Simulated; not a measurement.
**GaN (F-43m): H_i (bond centre, by N), q = −1**

Wanted: the geometry of H_i (bond centre, by N) at charge −1 in GaN (F-43m), and the states that it brings. We take a cell of 54 host atoms with 1 H put in.

Method: plane-wave PAW DFT, r2SCAN; relaxation and single points of a defect supercell at fixed charge in a uniform background.

## (1) The structure

The cell holds 55 atoms: 27 Ga, 27 N and 1 H. Its edges and angles: a = 9.542 Å, b = 9.542 Å, c = 9.542 Å, α = 60.0°, β = 60.0°, γ = 60.0°. It derives from GaN (space group F-43m). Nearest the centre at fractional (0.375, 0.542, 0.375): H55 at 0.00 Å, Ga33 at 0.97 Å, N28 at 0.97 Å, N34 at 2.45 Å, N16 at 2.45 Å, N32 at 2.45 Å, Ga45 at 2.45 Å, Ga29 at 2.45 Å. The cell carries charge −1.

Coordinates:

```xyz
55
Lattice="0.0000 6.7472 6.7472 6.7472 0.0000 6.7472 6.7472 6.7472 0.0000" Properties=species:S:1:pos:R:3 pbc="T T T"
Ga    0.0000    0.0000    0.0000
N     1.1245    1.1245    1.1245
Ga    2.2491    2.2491    0.0000
N     3.3736    3.3736    1.1245
Ga    4.4981    4.4981    0.0000
N     5.6227    5.6227    1.1245
Ga    2.2491    0.0000    2.2491
N     3.3736    1.1245    3.3736
Ga    4.4981    2.2491    2.2491
N     5.6227    3.3736    3.3736
Ga    6.7472    4.4981    2.2491
N     7.8717    5.6227    3.3736
Ga    4.4981    0.0000    4.4981
N     5.6227    1.1245    5.6227
Ga    6.7472    2.2491    4.4981
N     7.8717    3.3736    5.6227
Ga    8.9962    4.4981    4.4981
N    10.1208    5.6227    5.6227
Ga    0.0000    2.2491    2.2491
N     1.1245    3.3736    3.3736
Ga    2.2491    4.4981    2.2491
N     3.3736    5.6227    3.3736
Ga    4.4981    6.7472    2.2491
N     5.6227    7.8717    3.3736
Ga    2.2491    2.2491    4.4981
N     3.3736    3.3736    5.6227
Ga    4.4981    4.4981    4.4981
N     5.6227    5.6227    5.6227
Ga    6.7472    6.7472    4.4981
N     7.8717    7.8717    5.6227
Ga    4.4981    2.2491    6.7472
N     5.6227    3.3736    7.8717
Ga    6.7472    4.4981    6.7472
N     7.8717    5.6227    7.8717
Ga    8.9962    6.7472    6.7472
N    10.1208    7.8717    7.8717
Ga    0.0000    4.4981    4.4981
N     1.1245    5.6227    5.6227
Ga    2.2491    6.7472    4.4981
N     3.3736    7.8717    5.6227
Ga    4.4981    8.9962    4.4981
N     5.6227   10.1208    5.6227
Ga    2.2491    4.4981    6.7472
N     3.3736    5.6227    7.8717
Ga    4.4981    6.7472    6.7472
N     5.6227    7.8717    7.8717
Ga    6.7472    8.9962    6.7472
N     7.8717   10.1208    7.8717
Ga    4.4981    4.4981    8.9962
N     5.6227    5.6227   10.1208
Ga    6.7472    6.7472    8.9962
N     7.8717    7.8717   10.1208
Ga    8.9962    8.9962    8.9962
N    10.1208   10.1208   10.1208
H     6.1849    5.0604    6.1849
```

Screening for the image-charge correction: ε∞ = 6.01, ε0 = 10.56, computed on the host (DFPT, PBEsol, on the r2SCAN cell), and a cell off the functional's own equilibrium shifts the ionic part.

The cell's shortest repeat is 9.5 Å.

## (2) Relaxing the atoms, r2SCAN

Each atom starts 0.05 Å or so off its site in a random direction: a symmetric start keeps its symmetry, and would miss off-centre moves and Jahn–Teller distortions. Forces are taken on a 2×2×2 shifted mesh. The cell holds 1 electron more than the neutral one, with a uniform background that keeps it neutral on the whole.

Input file qm1.relax/input.yaml:

```yaml
crystal:
  lattice:
    - [0.0, 2.2490604, 2.2490604]
    - [2.2490604, 0.0, 2.2490604]
    - [2.2490604, 2.2490604, 0.0]
  atoms:
    - { symbol: Ga, position: [0.0, 0.0, 0.0] }
    - { symbol: "N", position: [0.25, 0.25, 0.25] }
  supercell: [3, 3, 3]
  defects: [{ interstitial: { symbol: H, position: [0.375, 0.541667, 0.375] } }]
total_charge: -1
basis:
  ecutwfc: 500
  xc_grid: 2
hamiltonian:
  xc: r2scan
kpoints:
  mp_grid: { grid: [2, 2, 2], shift: [0.5, 0.5, 0.5] }
scf:
  occupations: { method: fixed }
  max_iter: 80
output:
  forces: true
  charged_corrections: { epsilon: 6.01, static_epsilon: 10.56 }
relax:
  f_tol: 0.02
  max_steps: 80
  random_displacement: { amplitude: 0.05, seed: 4795 }
checkpoint:
  write: "../qm1.relax.run"
  compress: false
  write_wavefunctions: true
  write_every: 100000
```

Started as:

```
$ dft run input.yaml --threads 4 --pin off --max-ram 7536MiB --backend cpu --events-out ev --progress --plain --runs-dir out
```

Numbers of over 12 decimals in the logs are rounded to 6 here.

The log of the run:

```text
[... repeated set-up lines and file paths are left out, and long positions are rounded to six places ...]
Engine: dft, aarch64-unknown-linux-gnu
Pseudopotentials: kind: paw
Pseudopotential: Ga, paw, valence charge 13, recommended cutoff 500 eV (meta_gga), Ga.paw
Pseudopotential: N, paw, valence charge 5, recommended cutoff 500 eV (meta_gga), N.paw
Pseudopotential: H, paw, valence charge 1, recommended cutoff 500 eV (meta_gga), H.paw
Functional definition: r2SCAN
  parameter k0 = 0.174
  parameter k1 = 0.065
  parameter a1 = 4.9479
  exchange = r2scan_x(k0 = k0, k1 = k1, a1 = a1)
  correlation = r2scan_c
Crystal: 55 atoms, lattice volume = 614.323 Å³
Basis set: ecut = 500 eV, 15593 PW (Γ), exchange–correlation on 144×144×144 points (8 copies of the dense FFT grid, shifted against one another)
Bands: 299, of which v1, the nominal top of the filled ones, is band 244 counted from 1 (243 counted from 0)
Symmetry: 1 space group operations
k-points: 4 of 8 (time reversal used)
Non-local potential: Ga, projectors of the file, l = 0: 2, l = 1: 2, l = 2: 3, l = 3: 1
Non-local potential: N, projectors of the file, l = 0: 2, l = 1: 2, l = 2: 1
Non-local potential: H, projectors of the file, l = 0: 2, l = 1: 1
PAW form: soft (Blöchl's): semilocal exchange-correlation on the pseudo side does not see the compensation charge
PAW frozen core: Ga, regenerated for the run's functional (the file was generated under x = pbe(κ = 0.804, μ = 0.219515), c = pbe(β = 0.066725))
PAW frozen core: N, regenerated for the run's functional (the file was generated under x = pbe(κ = 0.804, μ = 0.219515), c = pbe(β = 0.066725))
PAW one-centre angular grid: Ga, 590 points (default); XC on 160 Gauss nodes
PAW one-centre angular grid: N, 302 points (default); XC on 160 Gauss nodes
PAW one-centre angular grid: H, 302 points (default); XC on 160 Gauss nodes
Initial density: superposition of atomic densities (neutral atoms scaled as one to the charged cell's electrons: chi_scale 0, normalization atom), corrected by the library's trained network
Initial wavefunctions: pseudopotential atomic-orbital guess
Functional: x = r2scan, c = r2scan; τ floored in thin density (d = 2e-4 eV/Å³)
SCF iter   1: F=—  HF=-112749.809724 eV  |F-HF|=—  |Δ(HF+E_count)|=         —  Δρ=9.61e-3  dr2=5.42e-1  dr2_τ=2.74e0  ethr=1.77e-3  ⟨swp⟩=4.2  Hψ=4119  notcnv=0  defer=211
preconditioner: auto → Resta (q_TF=auto, 2.626 Å⁻¹)  ε∞=4.6  [insulator: Δε(μ)=0.328 eV  Ē_g=17.545 eV  n_scr=168 (ndim 8)  ℏωp=33.1 eV  f_vac=0.001  ε∞_Penn≈4.6]
SCF iter   2: F=—  HF=-112750.703778 eV  |F-HF|=—  |Δ(HF+E_count)|=   8.94e-1  Δρ=5.63e-3  dr2=1.52e-1  dr2_τ=1.03e-2  ethr=1.11e-4  ⟨swp⟩=3.0  Hψ=2298  notcnv=0  defer=212
SCF iter   3: F=—  HF=-112750.709552 eV  |F-HF|=—  |Δ(HF+E_count)|=   5.77e-3  Δρ=3.10e-3  dr2=3.19e-2  dr2_τ=1.12e-3  ethr=3.11e-5  ⟨swp⟩=2.0  Hψ=1983  notcnv=0  defer=212
SCF iter   4: F=—  HF=-112750.722266 eV  |F-HF|=—  |Δ(HF+E_count)|=   1.27e-2  Δρ=6.38e-4  dr2=2.93e-3  dr2_τ=4.79e-4  ethr=6.53e-6  ⟨swp⟩=2.2  Hψ=1984  notcnv=0  defer=212
SCF iter   5: F=—  HF=-112750.721536 eV  |F-HF|=—  |Δ(HF+E_count)|=   7.31e-4  Δρ=3.89e-4  dr2=6.74e-4  dr2_τ=7.77e-5  ethr=6.01e-7  ⟨swp⟩=2.0  Hψ=2180  notcnv=0  defer=212
SCF iter   6: F=—  HF=-112750.721481 eV  |F-HF|=—  |Δ(HF+E_count)|=   5.45e-5  Δρ=7.77e-5  dr2=3.42e-5  dr2_τ=2.34e-6  ethr=1.38e-7  ⟨swp⟩=2.0  Hψ=1975  notcnv=0  defer=212
SCF iter   7: F=-112750.721493 eV  HF=-112750.721495 eV  |F-HF|=1.72e-6  |Δ(HF+E_count)|=   1.34e-5  Δρ=2.93e-5  dr2=5.60e-6  dr2_τ=5.23e-7  ethr=2.05e-9  ⟨swp⟩=5.0  Hψ=4473  notcnv=0
SCF 1 converged in 7 iterations: F = -112750.721493 eV  dr2 = 5.60e-6
  greatest PAW one-centre occupation: 0.995 electrons in one spin orbital (limit 2), on the Ga atom at site 32 (counted from 0), in its partial waves of l = 2
relax step   1: F+E_penalty+E_count = -112750.72149282 eV  Δ(F+E_penalty+E_count) = +0.000e0 eV  max|allowed force component| = 2.689e1 eV/Å  Δτ_max = 0.0000 Å  (7 SCF iters, dr2 threshold 1.00e-5 eV, accepted)
[... the SCF cycles and remarks between the steps are left out from here to the last step ...]
relax step   2: F+E_penalty+E_count = -112757.77151998 eV  Δ(F+E_penalty+E_count) = -7.050e0 eV  max|allowed force component| = 1.065e1 eV/Å  Δτ_max = 0.1221 Å  (6 SCF iters, dr2 threshold 1.00e-4 eV, accepted)
relax step   3: F+E_penalty+E_count = -112760.81909620 eV  Δ(F+E_penalty+E_count) = -3.048e0 eV  max|allowed force component| = 3.830e0 eV/Å  Δτ_max = 0.1788 Å  (7 SCF iters, dr2 threshold 1.00e-4 eV, accepted)
relax step   4: F+E_penalty+E_count = -112761.84089208 eV  Δ(F+E_penalty+E_count) = -1.022e0 eV  max|allowed force component| = 8.684e-1 eV/Å  Δτ_max = 0.1984 Å  (6 SCF iters, dr2 threshold 1.00e-4 eV, accepted)
relax step   5: F+E_penalty+E_count = -112761.93831086 eV  Δ(F+E_penalty+E_count) = -9.742e-2 eV  max|allowed force component| = 5.024e-1 eV/Å  Δτ_max = 0.1229 Å  (6 SCF iters, dr2 threshold 4.71e-5 eV, accepted)
relax step   6: F+E_penalty+E_count = -112761.96119520 eV  Δ(F+E_penalty+E_count) = -2.288e-2 eV  max|allowed force component| = 1.898e-1 eV/Å  Δτ_max = 0.1116 Å  (6 SCF iters, dr2 threshold 1.58e-5 eV, accepted)
relax step   7: F+E_penalty+E_count = -112761.97112159 eV  Δ(F+E_penalty+E_count) = -9.926e-3 eV  max|allowed force component| = 5.921e-2 eV/Å  Δτ_max = 0.0276 Å  (6 SCF iters, dr2 threshold 5.14e-6 eV, accepted)
relax step   8: F+E_penalty+E_count = -112761.97151276 eV  Δ(F+E_penalty+E_count) = -3.912e-4 eV  max|allowed force component| = 2.035e-2 eV/Å  Δτ_max = 0.0052 Å  (6 SCF iters, accepted)
SCF iter   1: F=—  HF=-112761.971502 eV  |F-HF|=—  |Δ(HF+E_count)|=         —  Δρ=2.47e-4  dr2=2.00e-4  dr2_τ=7.81e-4  ethr=4.50e-7  ⟨swp⟩=4.0  Hψ=2700  notcnv=0  defer=212
SCF iter   2: F=—  HF=-112761.971700 eV  |F-HF|=—  |Δ(HF+E_count)|=   1.98e-4  Δρ=1.34e-4  dr2=5.09e-5  dr2_τ=1.35e-6  ethr=4.11e-8  ⟨swp⟩=2.2  Hψ=2281  notcnv=0  defer=197
SCF iter   3: F=—  HF=-112761.971523 eV  |F-HF|=—  |Δ(HF+E_count)|=   1.77e-4  Δρ=3.11e-5  dr2=6.50e-6  dr2_τ=7.07e-7  ethr=1.04e-8  ⟨swp⟩=2.0  Hψ=1975  notcnv=0  defer=197
SCF iter   4: F=—  HF=-112761.971524 eV  |F-HF|=—  |Δ(HF+E_count)|=   6.22e-7  Δρ=1.27e-5  dr2=1.05e-6  dr2_τ=1.31e-7  ethr=1.33e-9  ⟨swp⟩=2.0  Hψ=1975  notcnv=0  defer=197
SCF iter   5: F=—  HF=-112761.971524 eV  |F-HF|=—  |Δ(HF+E_count)|=   1.11e-8  Δρ=5.47e-6  dr2=1.90e-7  dr2_τ=1.00e-8  ethr=2.15e-10  ⟨swp⟩=2.0  Hψ=1975  notcnv=0  defer=197
SCF iter   6: F=-112761.971524 eV  HF=-112761.971524 eV  |F-HF|=3.94e-8  |Δ(HF+E_count)|=   3.93e-8  Δρ=2.69e-6  dr2=5.63e-8  dr2_τ=4.55e-9  ethr=2.05e-11  ⟨swp⟩=4.0  Hψ=3738  notcnv=0
SCF 9 converged in 6 iterations: F = -112761.971524 eV  dr2 = 5.63e-8
relax step   9: F+E_penalty+E_count = -112761.97152379 eV  Δ(F+E_penalty+E_count) = -1.103e-5 eV  max|allowed force component| = 1.859e-2 eV/Å  Δτ_max = 0.0044 Å  (6 SCF iters, accepted)
NSCF: frozen V_eff on 4 k-points
the band table was solved once a step of the walk had ended and its energy, with any forces and stress, was formed, with the checks that follow a solve (4733 applications of the Hamiltonian). They found nothing against the state; [...]
iter 1 solved again at ethr=1.15e-11 eV; its pass at ethr=3.10e-3 eV (dr2=5.60e-8 eV) is discarded
SCF iter   1: F=—  HF=-112761.971524 eV  |F-HF|=—  |Δ(HF+E_count)|=         —  Δρ=2.69e-6  dr2=5.62e-8  dr2_τ=4.55e-9  ethr=1.15e-11  ⟨swp⟩=1.0  Hψ=3320  notcnv=0
SCF iter   2: F=-112761.971524 eV  HF=-112761.971524 eV  |F-HF|=1.30e-9  |Δ(HF+E_count)|=   7.96e-9  Δρ=9.83e-7  dr2=7.96e-9  dr2_τ=1.17e-9  ethr=1.15e-11  ⟨swp⟩=4.0  Hψ=3603  notcnv=0
SCF 10 converged in 2 iterations: F = -112761.971524 eV  dr2 = 7.96e-9
NSCF: frozen V_eff on 4 k-points
the band table was solved once a step of the walk had ended and its energy, with any forces and stress, was formed, with the checks that follow a solve (3618 applications of the Hamiltonian). They found nothing against the state; [...]
SCF converged after 2 iterations
Free energy (F): -112761.971524 eV
Harris-Foulkes:  -112761.971524 eV  (|F-HF|=1.30e-9)
Internal energy: -112761.971524 eV  (E = F + TS)
E sigma→0 (E₀):  -112761.971524 eV
Fermi energy:    12.809521 eV
--- Per-component energies (eV) ---
  E_band       = -386.531714
  E_kinetic    = 6718.931822
  E_local      = -52704.093376  (includes V_loc(G=0)·N_el)
  E_nonlocal   = 12864.660581
  E_hartree    = 24315.008401
  E_xc         = -3314.979659
  E_vxc        = -3917.431415  (∫ρ·V_xc dr)
  E_paw        = -57697.185583  (= ΣΔE_a)
  E_vpaw       = -12193.186116  (= ΣTr[D̂ρ^β])
  E_aug_tail   = -0.001115  (compensation charges beyond the density's cutoff)
  E_vtau       = 214.570739  (kinetic-family band-sum trace: ∫τ·v_τ [+ j·A + Jᵃ·Aᵃ] dr)
  E_ewald      = -42925.881465
  E_core_change = -18.431130  (= ΣΔE_core)
  E_smearing   = -0.000000  (= −TS)
  E_closure    = -0.000000  (closes the sum)
  E_deformation_potential = -18.118903  (in the stress; not in F)
  Σ components = -112761.971524   (vs F -112761.971524, Δ=0.00e0)
--- Forces (eV/Å), atoms counted from 1 ---
  atom   1  Ga    -0.00091883     0.00079646     0.00045178
  atom   2  N     -0.00225759     0.00093179     0.00003947
  [... 13 atoms left out ...]
  atom  16  N     -0.00027012     0.00067950     0.00092826
  [... 10 atoms left out ...]
  atom  27  Ga     0.00465204    -0.00319253    -0.00120652
  atom  28  N     -0.01577989     0.00473543     0.01859965
  atom  29  Ga     0.00555356    -0.00472463     0.00031450
  [... 2 atoms left out ...]
  atom  32  N      0.00102013    -0.00240483     0.00134567
  atom  33  Ga     0.00306294    -0.00078250    -0.00593126
  atom  34  N      0.00165928    -0.00095082     0.00042093
  [... 10 atoms left out ...]
  atom  45  Ga    -0.00194333     0.00325763    -0.00247838
  [... 5 atoms left out ...]
  atom  51  Ga    -0.00276278     0.00119564    -0.00195907
  [... 3 atoms left out ...]
  atom  55  H      0.00114313    -0.00086691    -0.00210673
  max |Σ_I F_I| component: 2.09e-3 eV/Å
--- Charged-cell corrections in eV (Makov–Payne, q = -1.000 e, ε = 10.560) ---
  F (periodic)     = -112761.971524  (uncorrected; the corrections below are reported, never added to it)
  E_corr1          = +0.231650  (monopole, q²α_M/2εL)
  F Makov-Payne    = -112761.739874  (F + E_corr1; no measured alignment; for a localised charge, not one spread in a band: unchecked)
  no potential alignment in this run, which stands beside a crystal: run the host's input off dft write-host-input, and read the two finished runs by dft place-levels (neither reads a slab, a wire or a sheet, whose cell leaves a vacuum)
--- Band table (eV) ---
  k-point 0: bands = ["-7.4379", "-7.0759", "-6.7546", "-6.5917", [... 291 left out ...] "19.1306", "19.7675", "19.7941", "19.8773"]
  k-point 1: bands = ["-7.3616", "-7.0217", "-6.8673", "-6.7248", [... 291 left out ...] "19.1547", "19.2523", "19.5302", "19.5503"]
  [... further k-points left out ...]
--- Relaxed structure (9 steps of the walk, 9 accepted, 0 SCFs on fresh bases) ---
  F+E_penalty+E_count = -112761.97152379 eV   max|allowed force component| = 1.859e-2 eV/Å
  atoms:
    - { symbol: Ga, position: [-0.000391, 0.003015, -0.000770] }
    - { symbol: N, position: [0.081272, 0.089981, 0.080902] }
    [... 13 atoms left out ...]
    - { symbol: N, position: [0.073165, 0.763394, 0.414915] }
    [... 10 atoms left out ...]
    - { symbol: Ga, position: [0.332908, 0.323710, 0.332572] }
    - { symbol: N, position: [0.441499, 0.340625, 0.441805] }
    - { symbol: Ga, position: [0.333022, 0.323948, 0.676728] }
    [... 2 atoms left out ...]
    - { symbol: N, position: [0.415438, 0.763493, 0.072441] }
    - { symbol: Ga, position: [0.324666, 0.694828, 0.323768] }
    - { symbol: N, position: [0.415569, 0.763671, 0.415146] }
    [... 10 atoms left out ...]
    - { symbol: Ga, position: [0.676588, 0.324239, 0.332778] }
    [... 5 atoms left out ...]
    - { symbol: Ga, position: [0.663175, 0.669855, 0.332210] }
    [... 3 atoms left out ...]
    - { symbol: H, position: [0.397152, 0.474810, 0.397126] }
```

Wall time 8.3 min (4 threads of Arm Neoverse V1, shared host); peak memory 5.3 GiB; 33 min of CPU time.

Relaxation path:

| step | energy less that of the first step (eV) | largest force component (eV/Å) |
| --- | --- | --- |
| 1 | 0.0000 | 26.8909 |
| 2 | -7.0500 | 10.6489 |
| 3 | -10.0976 | 3.8302 |
| 4 | -11.1194 | 0.8684 |
| 5 | -11.2168 | 0.5024 |
| 6 | -11.2397 | 0.1898 |
| 7 | -11.2496 | 0.0592 |
| 8 | -11.2500 | 0.0204 |
| 9 | -11.2500 | 0.0186 |

The atoms that moved most (Å, from the sites as typed, ahead of the random displacement, the mean shift of all atoms taken out):

| atom | dx | dy | dz | length |
| --- | --- | --- | --- | --- |
| N28 | -0.341 | 0.337 | -0.346 | 0.591 |
| H55 | -0.300 | 0.298 | -0.302 | 0.520 |
| Ga33 | 0.128 | -0.123 | 0.131 | 0.221 |
| N34 | 0.084 | -0.018 | 0.084 | 0.120 |
| N32 | 0.020 | -0.082 | 0.082 | 0.118 |
| N16 | 0.081 | -0.081 | 0.021 | 0.116 |
| Ga27 | -0.068 | -0.008 | -0.068 | 0.097 |
| Ga29 | 0.007 | 0.065 | -0.066 | 0.093 |

The largest force component ends at 0.0186 eV/Å, within the tolerance of 0.02 eV/Å. The energy fell by 11.25 eV, counted from the randomly displaced start.

Neighbours of H55 at the end:

```
atom  distance (Å)
 N28         1.045
Ga33         1.714
Ga45         2.228
Ga29         2.230
Ga27         2.232
 N16         2.932
 N32         2.936
 N34         2.940
```

[end of part 1 of 2]

[Logs are printed without paths, hosts, clocks, repeated set-up lines and the standing remarks that a program may print on its own settings, such as how far it seeks lower states.]

[Hosts, paths, dates, database ids (printed as entryN), source tags and the programs' standing remarks are cut or masked in the printed files.]

[A defect's name tells the site on which it was built; relaxed atoms can leave that site.]

[For some hosts the program warned that the k-mesh of the response run may be too coarse for force constants and the static dielectric constant; such warnings are not shown here.]
